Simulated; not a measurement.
# O_i (6-fold void) in Na2MoO4 (Fd-3m), charge −2, part 3 of 3

Wanted: the geometry of O_i (6-fold void) at charge −2 in Na2MoO4 (Fd-3m), and the states that it brings. We take a cell of 56 host atoms with 1 O put in.

Plane-wave PAW DFT, PBEsol and r2SCAN; relaxation and single points of a defect supercell at fixed charge in a uniform background.

So far: Set-up; Geometry, PBEsol; Relaxation.

## 4. Levels and charges at this geometry

Level of this step: plane-wave PAW DFT, PBEsol; single point of a charged defect supercell on the structure relaxed with PBEsol.

The relaxed structure is kept and the sampling changed to a 2×2×2 shifted mesh. This run also reports how far each state near the gap is spread, and the spin density at the nuclei.

The sampling is now a 2×2×2 shifted mesh.

qm2_M2.point/input.yaml

```yaml
crystal:
  checkpoint: "../qm2_M2.relax_smeared.run"
  host: checkpoint
total_charge: -2
basis:
  ecutwfc: 420
  xc_grid: 2
hamiltonian:
  xc: pbesol
kpoints:
  mp_grid: { grid: [2, 2, 2], shift: [0.5, 0.5, 0.5] }
magnetization:
  spin_polarized: true
  initial_magnetization: 2
  spin_locking: { lock_magnetization: hard }
scf:
  occupations: { method: fermi_dirac, width: 0.01 }
  max_iter: 100
output:
  forces: true
  eigenvalues: true
  charged_corrections:
    epsilon: 2.94
    static_epsilon: 6.43
    defect_position: [0.397476, 0.625, 0.352524]
  eigenstates: { localisation: true }
  populations: true
  efg: {}
checkpoint:
  read: "../qm2_M2.relax_smeared.run"
  write: "../qm2_M2.point.run"
  compress: false
  write_wavefunctions: false
  write_every: 100000
```

On the command line:

```bash
> dft run input.yaml --threads 4 --pin off --max-ram 7536MiB --backend cpu --events-out ev --progress --plain --runs-dir out
```

Numbers of over 12 decimals in the logs are rounded to 6 here.

What it wrote:

```text
[...]
crystal.checkpoint: the structure is that of <dir>, a `relax` run, at its step 16: its result, under pbesol at a charge of -2 e; 57 atoms read, 0 with a starting moment; crystal.structure_sha256 for this input is
Mo: output.efg is read without spin–orbit coupling, which moves field gradients at and beside such atoms by some per cent and up to a factor of two; PAW files take it under magnetization.noncollinear and magnetization.spin_orbit
[...]
Crystal: 57 atoms, lattice volume = 750.032 Å³
Basis set: ecut = 420 eV, 14771 PW (Γ), exchange–correlation on 128×128×128 points (8 copies of the dense FFT grid, shifted against one another)
Bands: 286, of which v1, the nominal top of the filled ones, is band 228 counted from 1 (227 counted from 0)
Symmetry: 1 space group operations
[...]
k-points: 4 of 8 (time reversal used)
[...]
Stability of the state it starts from, as read at its close in the collinear treatment: not read negative (Ritz values of 1 − χ₀K, real part plus size of imaginary part, from 1.0 to 1.0, by its mixing steps under no symmetry); [...]
[...]
SCF iter   1: F=—  HF=-81316.720441 eV  |F-HF|=—  |Δ(HF+E_count)|=         —  Δρ=9.25e-4 (↑9.25e-4 ↓1.00e-4)  dr2=1.36e-2  dr2_m=1.48e-3  M=2.000 μB ∫|m|=2.110 μB  β_m=0.30  ethr=3.26e-6  ⟨swp⟩=3.8  Hψ=13613  notcnv=0
[...]
spin=Collinear: Kerker preconditioning applied to the charge; magnetization (m = ρ↑ − ρ↓) channel mixes plain (no charge-response kernel on spin).
SCF iter   2: F=—  HF=-81316.719862 eV  |F-HF|=—  |Δ(HF+E_count)|=   5.79e-4  Δρ=4.50e-4 (↑4.50e-4 ↓1.08e-4)  dr2=1.53e-3  dr2_m=3.85e-4  M=2.000 μB ∫|m|=2.109 μB  β_m=0.36  ethr=2.98e-6  ⟨swp⟩=1.0  Hψ=2288  notcnv=0
[...]
SCF iter  14: F=-81316.721597 eV  HF=-81316.721597 eV  |F-HF|=3.40e-8  |Δ(HF+E_count)|=   1.30e-8  Δρ=1.19e-6 (↑1.19e-6 ↓5.02e-7)  dr2=4.71e-8  dr2_m=2.21e-9  M=2.000 μB ∫|m|=2.108 μB  ethr=2.19e-11  ⟨swp⟩=3.0  Hψ=5743  notcnv=0
SCF 1 converged in 14 iterations: F = -81316.721597 eV  dr2 = 4.71e-8
[...]
SCF converged after 14 iterations
[...]
Magnetization: 2.0000 μB (229.0000 up, 227.0000 down)
Absolute magnetization: 2.1147 μB (∫|ρ↑−ρ↓|, with the PAW one-centre terms)
[...]
Per-site moments (μB) at R_I (Å): [(0.000934439, 0.954551), (0.000460472, 0.937927), (0.000625033, 0.977512), [... 54 left out ...]
Free energy (F): -81316.721597 eV
[...]
Internal energy: -81316.708857 eV  (E = F + TS)
E sigma→0 (E₀):  -81316.715227 eV
Entropy (-TS):   -0.012740 eV (-0.224 meV/atom)
Fermi energy:    7.842218 (↑ 8.660740, ↓ 6.193247) eV
[...]
--- Forces (eV/Å), atoms counted from 1 ---
  atom   1  Na     0.00233651     0.00179305    -0.00169985
  atom   2  Na    -0.00127349     0.00079875     0.00094134
  [... 5 atoms left out ...]
  atom   8  Na     0.00296948    -0.00001498     0.00031650
  [... 11 atoms left out ...]
  atom  20  Mo    -0.03883459    -0.05995127     0.04304987
  [... 1 atom left out ...]
  atom  22  Mo    -0.01110289    -0.01700504     0.01356137
  [... 3 atoms left out ...]
  atom  26  O     -0.00700598    -0.00597443    -0.01234305
  [... 3 atoms left out ...]
  atom  30  O      0.01664636     0.01120174    -0.00430476
  [... 5 atoms left out ...]
  atom  36  O      0.01571129     0.02468334    -0.01001021
  [... 5 atoms left out ...]
  atom  42  O      0.01898197     0.01306815    -0.02726850
  [... 6 atoms left out ...]
  atom  49  O      0.01782076     0.00957101    -0.00269377
  [... 4 atoms left out ...]
  atom  54  O     -0.00854211     0.00259308    -0.00038446
  [... 2 atoms left out ...]
  atom  57  O     -0.00375183     0.00560688    -0.00134164
  max |Σ_I F_I| component: 6.59e-5 eV/Å
--- PAW observables at the nuclei: V_zz in 10²¹ V/m², potentials from the cell's mean, atoms counted from 1 ---
  [... 14 lines on atoms farther from the defect left out ...]
  atom   8  Na V_zz =    +0.860132   η = 0.3941   by run symmetry: allowed
            electrostatic potential = -978.767898 V   contact ρ = 5876.065190 e/Å³   contact ρ_s (e/Å³): all electrons -0.006820, valence -0.006506
  [... 22 lines on atoms farther from the defect left out ...]
  atom  20  Mo V_zz =    -8.088616   η = 0.3423   by run symmetry: allowed
[...]
atom  22  Mo V_zz =   +12.924541   η = 0.5214   by run symmetry: allowed
[...]
atom  26  O  V_zz =    +2.879011   η = 0.9426   by run symmetry: allowed
[...]
atom  30  O  V_zz =    +3.043196   η = 0.0523   by run symmetry: allowed
[...]
atom  36  O  V_zz =    -2.396673   η = 0.9597   by run symmetry: allowed
[...]
atom  42  O  V_zz =    +3.077349   η = 0.3045   by run symmetry: allowed
[...]
atom  49  O  V_zz =    +2.933818   η = 0.9448   by run symmetry: allowed
[...]
atom  54  O  V_zz =    +6.893324   η = 0.7636   by run symmetry: allowed
[...]
atom  57  O  V_zz =    +9.802622   η = 0.3732   by run symmetry: allowed
[...]
--- Charged-cell corrections in eV (Makov–Payne, q = -2.000 e, ε = 2.940 of the electrons, 6.430 with the ions) ---
[...]
E_corr1          = +3.059000  (monopole, q²α_M/2εL)
  F Makov-Payne    = n/a  (the rows are of the electrons' constant alone; dft place-levels tells what screens the charge)
[...]
--- Band table (eV; the first three rows and the last of 8) ---
[...]
[... further k-points left out ...]
--- Löwdin populations: 57 sites ---
  site symbol       q [e]    m [muB]
     0     Na      8.2679     0.0030
     1     Na      8.2684     0.0008
  [... 5 atoms left out ...]
     7     Na      8.2664     0.0003
  [... 11 atoms left out ...]
    19     Mo     12.4808     0.1693
  [... 1 atom left out ...]
    21     Mo     12.4408     0.0232
  [... 3 atoms left out ...]
    25      O      6.7725     0.0049
  [... 3 atoms left out ...]
    29      O      6.7569     0.0256
  [... 5 atoms left out ...]
    35      O      6.7201     0.0850
  [... 5 atoms left out ...]
    41      O      6.7468     0.0061
  [... 6 atoms left out ...]
    48      O      6.7687     0.0019
  [... 4 atoms left out ...]
    53      O      6.6453     0.4607
  [... 2 atoms left out ...]
    56      O      6.6585     0.4750
  spilling = 0.004824 (of n_electrons = 456.000000)
```

Run time: 4.3 min. Hardware: 4 threads of Arm Neoverse N1, shared host; peak memory 4.2 GiB.

In the SCF lines HF is the Harris–Foulkes energy and dr2 the Hartree energy of the density residual, in eV; the loop may stop once dr2 is under the threshold and the program's other checks hold. Hψ counts applications of the Hamiltonian.

Under PBEsol at a 2×2×2 shifted mesh the largest force component on this structure is 0.06 eV/Å.

From eigenstates.tsv, first k-point; energies on the run's zero. The participation number counts the atoms that a state is spread over, of 57; bands count from 0.

```csv
spin,band,energy (eV),occupation,participation,largest share on,share
down,221,4.430,1.00,6.6,O46,0.34
down,222,4.475,1.00,9.1,O30,0.26
down,223,4.568,1.00,10.3,O39,0.19
down,224,4.726,1.00,6.4,O54,0.31
down,225,5.090,1.00,5.9,O36,0.30
down,226,5.349,1.00,4.9,O57,0.36
down,227,7.024,0.00,3.2,O57,0.40
down,228,8.756,0.00,15.4,Mo19,0.16
down,229,8.763,0.00,14.7,Mo23,0.16
down,230,8.782,0.00,17.2,Mo21,0.12
down,231,8.797,0.00,17.8,Mo23,0.14
up,223,4.487,1.00,9.1,O39,0.24
up,224,4.505,1.00,9.9,O54,0.21
up,225,4.867,1.00,7.0,O36,0.23
up,226,5.096,1.00,6.0,O57,0.30
up,227,5.830,1.00,3.9,O57,0.36
up,228,8.641,0.88,16.2,Mo20,0.17
up,229,8.675,0.20,14.9,Mo18,0.15
up,230,8.689,0.06,14.6,Mo19,0.17
up,231,8.718,0.00,18.0,Mo19,0.12
up,232,8.752,0.00,17.8,Mo21,0.15
up,233,8.803,0.00,18.2,Mo19,0.14
```

Valence electrons by atom (Löwdin), nearest atoms first, with the excess over far atoms of the same element, which can also hold differences between inequivalent host sites (the log counts sites from 0):

```csv
atom,distance from the centre (Å),electrons,excess
O57,0.81,6.658,-0.060
Mo20,1.88,12.481,0.025
Mo22,1.92,12.441,-0.016
O30,2.28,6.757,0.038
O49,2.34,6.769,0.050
O36,2.35,6.720,0.001
O26,2.36,6.772,0.054
O42,2.42,6.747,0.028
```

The largest moments in the atoms' spheres: O57 0.42, O54 0.39, Mo20 0.10, O36 0.07, Mo24 0.05, Mo18 0.05 μB.

Isotropic hyperfine couplings from the contact spin densities (Fermi contact term with core polarisation, no dipolar part), the largest:

```csv
atom,isotope,distance from the centre (Å),contact spin density (e/Å³),A (MHz)
O57,17O,0.81,0.301,-13.5
O54,17O,2.58,0.288,-12.9
Mo22,95Mo,1.92,-0.512,11.1
Mo20,95Mo,1.88,-0.454,9.8
Na14,23Na,4.49,0.0780,6.8
Mo18,95Mo,4.93,-0.237,5.1
Na5,23Na,3.33,0.0574,5.0
Mo24,95Mo,4.98,-0.221,4.8
O36,17O,2.35,0.105,-4.7
Na7,23Na,5.32,0.0526,4.6
```

## 5. Single point, r2SCAN

r2SCAN on the same structure is run to see how far the result rests on the functional, though not on the errors that semilocal functionals share; the sampling changes too, to one point at (¼, ¼, ¼), so differences hold both changes. This run also reports how far each state near the gap is spread, and the spin density at the nuclei.

The sampling is now one point at (¼, ¼, ¼).

qm2_M2.r2scan/input.yaml, as its differences from qm2_M2.point/input.yaml of step 4:

```diff
@@ -5,8 +5,8 @@
 basis:
-  ecutwfc: 420
+  ecutwfc: 500
   xc_grid: 2
 hamiltonian:
-  xc: pbesol
+  xc: r2scan
 kpoints:
-  mp_grid: { grid: [2, 2, 2], shift: [0.5, 0.5, 0.5] }
+  mp_grid: { grid: [1, 1, 1], shift: [0.25, 0.25, 0.25] }
 magnetization:
@@ -29,4 +29,3 @@
 checkpoint:
-  read: "../qm2_M2.relax_smeared.run"
-  write: "../qm2_M2.point.run"
+  write: "../qm2_M2.r2scan.run"
   compress: false
```

What it wrote:

```text
[...]
Warning: This run holds its total moment fixed (magnetization.spin_locking.lock_magnetization: hard) and mixes its density by anderson or broyden (scf.mixing.algorithm, typed or taken by auto). [...]
[...]
Crystal: 57 atoms, lattice volume = 750.032 Å³
Basis set: ecut = 500 eV, 19093 PW (Γ), exchange–correlation on 144×144×144 points (8 copies of the dense FFT grid, shifted against one another)
Bands: 286, of which v1, the nominal top of the filled ones, is band 228 counted from 1 (227 counted from 0)
Symmetry: 1 space group operations
[...]
k-points: 1
[...]
Starting moments: Σ|m| = 2 μB on 2 of 57 sites
[...]
SCF iter   1: F=—  HF=-82392.654251 eV  |F-HF|=—  |Δ(HF+E_count)|=         —  Δρ=6.34e-2 (↑6.34e-2 ↓6.31e-2)  dr2=2.26e2  dr2_τ=2.82e0  dr2_m=3.89e-1  M=2.000 μB ∫|m|=2.238 μB  β_m=1.00  ethr=3.10e-3  ⟨swp⟩=6.0  Hψ=1989  notcnv=0
[...]
atom  57  O  V_zz =   +10.852432   η = 0.3848   by run symmetry: allowed
[...]
E_corr1          = +3.059000  (monopole, q²α_M/2εL)
[...]
--- Band table (eV) ---
[...]
--- Löwdin populations: 57 sites ---
  site symbol       q [e]    m [muB]
     0     Na      8.2500     0.0038
     1     Na      8.2499     0.0008
[...]
7     Na      8.2472     0.0001
[...]
19     Mo     12.3687     0.2157
  [... 1 atom left out ...]
    21     Mo     12.3218     0.0139
[...]
25      O      6.8134    -0.0049
[...]
29      O      6.8044     0.0246
[...]
35      O      6.7683     0.0727
  [... 5 atoms left out ...]
    41      O      6.7854     0.0057
  [... 6 atoms left out ...]
    48      O      6.8150    -0.0013
  [... 4 atoms left out ...]
    53      O      6.6742     0.4865
  [... 2 atoms left out ...]
    56      O      6.6821     0.5106
  spilling = 0.004736 (of n_electrons = 456.000000)
[key lines of the parts left out:]
SCF converged after 28 iterations
Magnetization: 2.0000 μB (229.0000 up, 227.0000 down)
Free energy (F): -82344.383421 eV
Fermi energy:    7.985584 (↑ 8.639254, ↓ 6.215986) eV
```

It took 4.6 min on 4 threads; peak memory 3.1 GiB; 18 min of CPU time.

Under r2SCAN at one point at (¼, ¼, ¼) the largest force component on this structure is 0.16 eV/Å, so it isn't at rest in these settings.

The largest moments in the atoms' spheres: O57 0.45, O54 0.42, Mo20 0.13, O36 0.06, Mo24 0.06, Mo18 0.06 μB.

Contact couplings A = (2/3) μ0 ge μB gN μN ρs / (2S h), for each element's most abundant magnetic isotope:

```csv
atom,isotope,distance from the centre (Å),contact spin density (e/Å³),A (MHz)
O57,17O,0.81,0.664,-29.8
O54,17O,2.58,0.632,-28.4
Mo20,95Mo,1.88,-0.955,20.7
Mo22,95Mo,1.92,-0.722,15.7
Mo18,95Mo,4.93,-0.450,9.8
```

## 6. What came out

```yaml
charge: −2
total_moment: 2.00 μB, locked in the input
energy_over_the_lowest_state_of_this_charge_uncorrected: 2.18 eV
energy_gained_in_the_first_finished_relaxation_of_this_state_as_set_up: 4.46 eV, from the start as set up
largest_displacement_from_the_places_given_at_the_start_pbesol: 0.81 Å
neighbours_of_o57_pbesol: Mo 1.96, O 2.10, Na 2.26, O 2.34, Mo 2.35, O 2.55, Na 2.60 Å
states_at_the_filling_edge_pbesol_2x2x2_shifted_mesh: filled in part
largest_moment_in_an_atom_s_sphere_pbesol_2x2x2_shifted_mesh: 0.42 μB on O57; 1 other comes within a tenth of that
states_at_the_filling_edge_r2scan_one_point_at: filled in part
largest_moment_in_an_atom_s_sphere_r2scan_one_point_at: 0.45 μB on O57; 1 other comes within a tenth of that
```

At charge −2 the cell relaxes by 4.46 eV from its start (a figure that depends in part on that start) in its first finished relaxation; after the last one (PBEsol) atoms stand up to 0.81 Å from the places given at the start. Another run of this charge, with another spin or start, lies 2.18 eV lower under PBEsol at a 2×2×2 shifted mesh, so this is not the ground state. The energy fell by 4.458 eV from the randomly displaced start; against the sites as typed, O57 ends farthest off, by 0.81 Å, once the mean shift is taken out. O57 ends 0.81 Å from where it was put, so the defect's name tells the start alone. Under PBEsol at a 2×2×2 shifted mesh, some levels at the filling edge are filled in part, under a smearing of 0.01 eV. Under r2SCAN at one point at (¼, ¼, ¼), some levels at the filling edge are filled in part, under a smearing of 0.01 eV. Fixed occupations did not converge here, and a width of 0.01 eV did. What this leaves open (PBEsol results): PBEsol makes the gap too small and tends to spread out bound carriers.

[Logs are printed without paths, hosts, clocks, repeated set-up lines and the standing remarks that a program may print on its own settings, such as how far it seeks lower states.]

[Hosts, paths, dates, database ids (printed as entryN), source tags and the programs' standing remarks are cut or masked in the printed files.]

[A defect's name tells the site on which it was built; relaxed atoms can leave that site.]

[For some hosts the program warned that the k-mesh of the response run may be too coarse for force constants and the static dielectric constant; such warnings are not shown here.]
